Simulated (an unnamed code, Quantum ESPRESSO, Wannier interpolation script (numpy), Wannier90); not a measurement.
# MnAu in the unnamed code and in Quantum ESPRESSO with Wannier90, part 2 of 2

Aim: run one cell of MnAu through two programs and see how far the Hall conductivities agree.

unnamed code, and Quantum ESPRESSO with Wannier90; PBEsol, plane waves, spinors with spin–orbit coupling; Wannier interpolation.

So far. Step 4 (Berry-phase sums): On the meshes from coarse to fine the spin Hall component z:xy at 300 K reads 46, 75 and 78 (hbar/e) S/cm. The last step changes it by about 4 %. Step 5 (The state with spin–orbit coupling, Quantum ESPRESSO): The run ends ferromagnetic, in the typed pattern.

## (7) Overlaps, projections and spin matrices

Level of this step: PBEsol plane-wave DFT on spinors with spin-orbit coupling, PseudoDojo norm-conserving fully relativistic potentials; Wannier functions (Quantum ESPRESSO).

Overlaps between neighbouring points give spreads and the position operator; the spin matrices serve the spin current.

The input, pw2wan.in:

```
&inputpp
  outdir = './tmp', prefix = 'w', seedname = 'w'
  write_mmn = .true., write_amn = .true., write_spn = .true., spn_formatted = .true.
/
```

Launch:

```console
> OMP_NUM_THREADS=1 mpirun -n 2 pw2wannier90.x -in pw2wan.in > pw2wannier90.out
```

Log:

```text
[excerpt: banner, timings and solver notes left out]
[banner, memory and clock lines left out]
     Reading nscf_save data
     ./tmp/w.save/
     IMPORTANT: XC functional enforced from input :
     Exchange-correlation= PBESOL
                           (   1   4  10   8   0   0   0)
     Any further DFT definition will be discarded
     Please, verify this is what you really want
     Reading collected, re-writing distributed wavefunctions
      Spin CASE ( non-collinear )
  Wannier mode is: standalone
  -----------------
  *** Reading nnkp
  -----------------
[...]
0.500000    0.500000    0.518995  1  1  1    1.000000
[... cut ...]
  *** Compute  A projections
  Number of local k points =       64
  AMN calculated
  ---------------
  *** Compute  M
  ---------------
  Number of local k points =       64
  MMN calculated
  ------------------
  *** Compute  Spin
  ------------------
  Number of local k points =       64
  SPIN calculated
  *** Orbital terms are not computed
  *** SHC terms are not computed
  ----------------
  *** Write bands
  ----------------
  *** Plot info is not printed
  *** Parity info is not printed
  ------------
  *** Stop pp
  ------------
     Internal routines:
     Internal routines:
```

## (8) Wannier90

The subspace is chosen for smoothness across the zone with the frozen states kept; with no localisation steps the functions are the projections of the trial orbitals on that subspace.

The input, w.win:

```
num_wann = 36
num_bands = 74
exclude_bands = 1-16
dis_win_max = 55.1
dis_froz_max = 19.9
dis_num_iter = 100
dis_conv_tol = 1e-7
dis_mix_ratio = 0.8
num_iter = 0
conv_tol = 1e-6
conv_window = 4
num_print_cycles = 50
guiding_centres = true
spinors = true
spn_formatted = true
write_u_matrices = true
begin projections
f=0.500000,0.500000,0.500000:s;p;d
f=0.000000,0.000000,0.000000:s;p;d
end projections
begin unit_cell_cart
ang
 3.18872500 0.00000000 0.00000000
 0.00000000 3.18872500 0.00000000
 0.00000000 0.00000000 3.30986300
end unit_cell_cart
begin atoms_frac
Mn 0.50000000 0.50000000 0.50000000
Au 0.00000000 0.00000000 0.00000000
end atoms_frac
mp_grid = 4 4 4
begin kpoints
 0.0000000000 0.0000000000 0.0000000000
 0.0000000000 0.0000000000 0.2500000000
 0.0000000000 0.0000000000 0.5000000000
 ... (the rest of the uniform mesh)
end kpoints
```

Launch:

```console
> OMP_NUM_THREADS=1 mpirun -n 2 wannier90.x w > wannier90.out
```

Log:

```text
[excerpt: banners, tables of k-points and intermediate centres left out]
                                    SYSTEM
                                    ------
                              Lattice Vectors (Ang)
                    a_1     3.188725   0.000000   0.000000
                    a_2     0.000000   3.188725   0.000000
                    a_3     0.000000   0.000000   3.309863
                   Unit Cell Volume:      33.65458  (Ang^3)
                        Reciprocal-Space Vectors (Ang^-1)
                    b_1     1.970438   0.000000   0.000000
[...]
 All done: wannier90 exiting
```

Read from the output:

```
gauge-invariant spread : 25.38 Å²
diagonal spread        : 2.67e-4 Å²
off-diagonal spread    : 18.77 Å²
total spread           : 44.15 Å²
```

Interpolated by postw90 (geninterp) along a path through the zone, the model misses the run's bands near the Fermi energy by 12 meV r.m.s. (82 meV at most).

## (9) Berry-phase sums

The same sums are made on Wannier90's model.

A script takes Wannier90's subspace and gauge as they are, with no iterations of its own, and reads the exact spin matrices. Pairs of states closer than 0.02 eV are damped in the spin and orbital sums (the key broadening serves the optics alone). Meshes are rounded to multiples of the Wannier mesh, and the results are averaged over the point group, which imposes its zeros and equalities. Vectors are given as (σ_yz, σ_zx, σ_xy). The axis is that of the majority spin, which the programs print as a positive magnetization (up less down electrons); the magnetic moment of electrons points against their spin, so papers that count along it give the other sign.

The input, berry.in:

```
seed = w
model = wannier90
reduce_mesh = true
fermi_energy = 16.90462
temperature = 300
threads = 2
electrons = 18
moments = 0.000 0.000 3.979  -0.000 -0.000 0.094
meshes = 20 20 20  44 44 44  64 64 64
outer_window = 7.53 55.1
frozen_window = 7.53 19.9
broadening = 0.2
plane = -0.0 -0.5 -0.5  0 1 0  0 0 1
plane_points = 61
node_window = 0.2
node_mesh = 14
```

Launch:

```console
> python berry.py berry.in
```

Log:

```text
Wannier interpolation of Berry-phase quantities

 bands 74, functions 36, k-points 64 (4 4 4), neighbours 6
 states in the outer window: 64 to 73; frozen: 20 to 25
 subspace: Omega_I = 25.3765 A^2 [...]; least singular value of the projections 2.06e-01; [...]; share on the trial orbitals 0.9903
 total spread 44.1486 A^2
   n      centre (A)                     spread (A^2)
   1    1.5944    1.5944    1.6549     1.7625
   2    1.5944    1.5944    1.6549     1.8906
   3    1.5944    1.5944    1.6549     1.8197
   4    1.5944    1.5944    1.6549     1.9549
   5    1.5944    1.5944    1.6549     1.7921
   6    1.5944    1.5944    1.6549     1.9090
[...]
sums are averaged over 16 operations of the point group (8 with time reversal)
 Fermi level of the model for 18 electrons at 300 K: 16.9297 eV (+25 meV from the typed one)
 model ready after 6 s

 anomalous Hall conductivity at the Fermi level (S/cm)
   mesh            T = 0: yz          zx          xy    |  T: yz          zx          xy       seconds   points summed
   20   20   20          0.0         0.0      -216.9  |         0.0         0.0      -147.6       9.6      8000
   44   44   44          0.0         0.0      -199.6  |         0.0         0.0      -174.2       9.5      8064
   64   64   64          0.0         0.0      -268.1  |         0.0         0.0      -201.5      30.1     25920
 mesh 20 20 20: spin Hall z:xy x:yz y:zx      39.0     270.6    -122.7; orbital     705.2     889.8     648.5; Nernst   0.000   0.000   1.213
 mesh 44 44 44: spin Hall z:xy x:yz y:zx      68.0     215.5    -121.7; orbital     768.5     854.3     622.9; Nernst   0.000   0.000   0.545
 mesh 64 64 64: spin Hall z:xy x:yz y:zx      73.6     195.8    -113.1; orbital     710.5     843.1     616.2; Nernst   0.000   0.000   0.254
 largest part removed by the averaging on the shifted mesh 20 20 20 (noise of model and mesh): ahc 37, shc 61, ohc 90

 at the Fermi level, T = 300 K: states below 18.000, density of states 1.049 /eV a cell
 anomalous Nernst conductivity yz zx xy (A/(m K)):     0.000     0.000     0.254
 plasma energies xx yy zz (eV):    6.499    6.499    6.533
 spin moment of the model (muB):    0.000    0.000    4.174
 orbital moment about the atoms (muB):   0.0000   0.0000   0.0395
 spin Hall conductivity ((hbar/e) S/cm); rows current, columns field
   x         0.0        0.0        0.0
             0.0        0.0      195.8
             0.0      113.1        0.0
   y         0.0        0.0     -195.8
             0.0        0.0        0.0
          -113.1        0.0        0.0
   z         0.0       73.6        0.0
           -73.6        0.0        0.0
             0.0        0.0        0.0
 orbital (atom-centred) Hall conductivity ((hbar/e) S/cm); rows current, columns field
   x         0.0        0.0        0.0
             0.0        0.0      843.1
             0.0     -616.2        0.0
   y         0.0        0.0     -843.1
             0.0        0.0        0.0
           616.2        0.0        0.0
   z         0.0      710.5        0.0
          -710.5        0.0        0.0
             0.0        0.0        0.0
[...]
curvature map on 61 x 61 points: largest |Omega| x y z (A^2)        0.0       23.1       28.9

 touching points of neighbouring bands within 0.2 eV: 21 found (5 s; the search isn't exhaustive)
    k (fractional)              lower band  E-EF (eV)  Chern number
   0.3935  -0.3935   0.2218       18      -0.106       -1
  -0.3935   0.3935   0.2218       18      -0.106       -1
   0.3935   0.3935  -0.2218       18      -0.106       +1
  -0.1949  -0.3486  -0.5000       18       0.113 line or unresolved
  -0.3486  -0.1949  -0.5000       18       0.113 line or unresolved
  -0.3312   0.3312   0.3660       18      -0.036 line or unresolved
   0.3312  -0.3312   0.3660       18      -0.036 line or unresolved
   0.3432  -0.3432   0.3207       17      -0.176 line or unresolved
  -0.3432   0.3432   0.3207       17      -0.176 line or unresolved
   0.5000  -0.5000  -0.0549       19      -0.163       +1
   0.3935   0.3935   0.2218       18      -0.106       -1
   0.3312   0.3312   0.3660       18      -0.036 line or unresolved
   0.3312   0.3312  -0.3660       18      -0.036 line or unresolved
  -0.4024  -0.4138   0.0000       19       0.127 line or unresolved
  -0.5000   0.5000   0.0549       19      -0.163       -1
  -0.3312  -0.3312  -0.3660       18      -0.036 line or unresolved
  -0.3935  -0.3935  -0.2218       18      -0.106       +1
  -0.4066   0.4122   0.0000       19       0.112 line or unresolved
   0.4122  -0.4066   0.0000       19       0.112 line or unresolved
  -0.2248   0.3258  -0.5000       18       0.166 line or unresolved
   0.3258  -0.2248  -0.5000       18       0.166 line or unresolved

 done after 65 s
```

It took 65 s on 2 threads; peak memory 0.35 GiB; 2 min of CPU time.

Counting electrons on the dense mesh moves the Fermi energy by +25 meV from the typed one; the mesh and smearing of the self-consistent run and the miss of the model all enter. All sums of the script use the moved value.

The model follows the run's bands within 1.5 eV of the Fermi energy to 12 meV r.m.s. and 82 meV at worst, inside the 50 and 400 meV that were set as limits.

On the meshes from coarse to fine the Hall conductivity along the spin axis at 300 K reads -148, -174 and -202 S/cm. The last step changes it by about 14 %, so the sum is not converged.

On the meshes from coarse to fine the spin Hall component z:xy at 300 K reads 39, 68 and 74 (hbar/e) S/cm. The last step changes it by about 8 %.

## (10) The two chains compared

Potentials: norm-conserving in the unnamed code, norm-conserving in Quantum ESPRESSO (the same PseudoDojo files). Cutoffs 1040 and 1115.7 eV, self-consistent meshes 7×7×6 and 7×7×6, smearing 0.05 and 0.05 eV.

```tsv
quantity	unnamed code	Quantum ESPRESSO
Hall conductivity along the spin axis (S/cm)	-211	-202
spin Hall conductivity ((hbar/e) S/cm)	78	74
miss along the path near the Fermi energy, r.m.s. (eV)	0.009727	0.0119
```

The runs together. Anomalous Hall conductivity against shift of the Fermi energy, zero at the neutral filling:

```tsv
shift of the Fermi energy (eV)	unnamed code (S/cm)	Quantum ESPRESSO (S/cm)
-1.50	82.1	107
-1.35	547	552
-1.20	568	415
-1.05	-32.2	-40.8
-0.95	-121	-135
-0.80	-173	-181
-0.65	-220	-231
-0.50	-219	-225
-0.35	-219	-229
-0.20	-285	-246
-0.05	-194	-157
0.00	-211	-202
0.05	-221	-197
0.20	-227	-180
0.35	-390	-375
0.50	-557	-514
0.65	-254	-249
0.80	-145	-105
0.95	227	279
1.05	162	207
1.20	58.7	56.3
1.35	194	172
1.50	275	275
```

## (11) What came out

| Quantity | Value |
| --- | --- |
| Hall conductivity along the spin axis, the unnamed code | -211 S/cm |
| Hall conductivity along the spin axis, Quantum ESPRESSO | -202 S/cm |
| spin Hall conductivity, the unnamed code | 78 (hbar/e) S/cm |
| spin Hall conductivity, Quantum ESPRESSO | 74 (hbar/e) S/cm |

**Reading.** The Hall conductivities, -211 and -202, differ by 4.3 % of the larger, which lies inside the last mesh step of the sums (45), so no difference between the programs is shown. The spin Hall conductivities, 78 and 74, differ by 5.1 % of the larger, which lies inside the last mesh step of the sums (5.6), so no difference between the programs is shown. In doubt for the unnamed code: the Hall value (not converged in the mesh) and the spin Hall value (on the coarsest mesh the averaging over the point group removed a part that isn't small against it). A shift of the Fermi energy by ±0.1 eV moves the largest component of the unnamed-code model between -221 and -184 S/cm. In doubt for Quantum ESPRESSO: the Hall value (not converged in the mesh) and the spin Hall value (on the coarsest mesh the averaging over the point group removed a part that isn't small against it). Over the scan the two curves (xy) lie furthest apart at a shift of -1.15 eV (349 against 16.9), which is 48 % of the larger curve's peak. Both models are summed by one script on like meshes, so this tests the states and the Wannier functions, not the sum. The spin operators differ too: projected for the unnamed code, exact for Quantum ESPRESSO. postw90, at 0 K, on coarse meshes and at the typed Fermi energy (-25 meV from the one used above), gives a Hall vector of (0, 0, -232) S/cm on 12×12×12; sums at 0 K on such meshes scatter, so these are rough checks. The self-consistent runs give net moments of 4.18 and 4.18 μB a cell. In the results only the spin Hall component with the spin along the moments is given; where spin–orbit splittings are small, it also hangs on the damping of close pairs (0.02 eV here). Only the intrinsic part is computed; wherever there are carriers, scattering adds side-jump and skew parts of either sign. The typed magnetic state was kept; it was not shown to be the lowest, and a real sample may order otherwise. The cell comes from a database of computed structures and need not be a phase that has been made.

[Logs and program files are shortened in this print: banners, set-up blocks, solver, clock and traceback lines can be left out without a mark of their own.]

[Logs are printed without paths, hosts, clocks, repeated set-up lines and the standing remarks that a program may print on its own settings, such as how far it seeks lower states.]

[Hosts, paths, dates, database ids (printed as entryN), source tags and the programs' standing remarks are cut or masked in the printed files.]

[Where a cell is said to come from a database of computed structures, the database is the Materials Project.]

[Lattice constants of own cells that a recipe calls measured were typed without a cited source.]

[This study's Quantum ESPRESSO runs used version 7.5.]
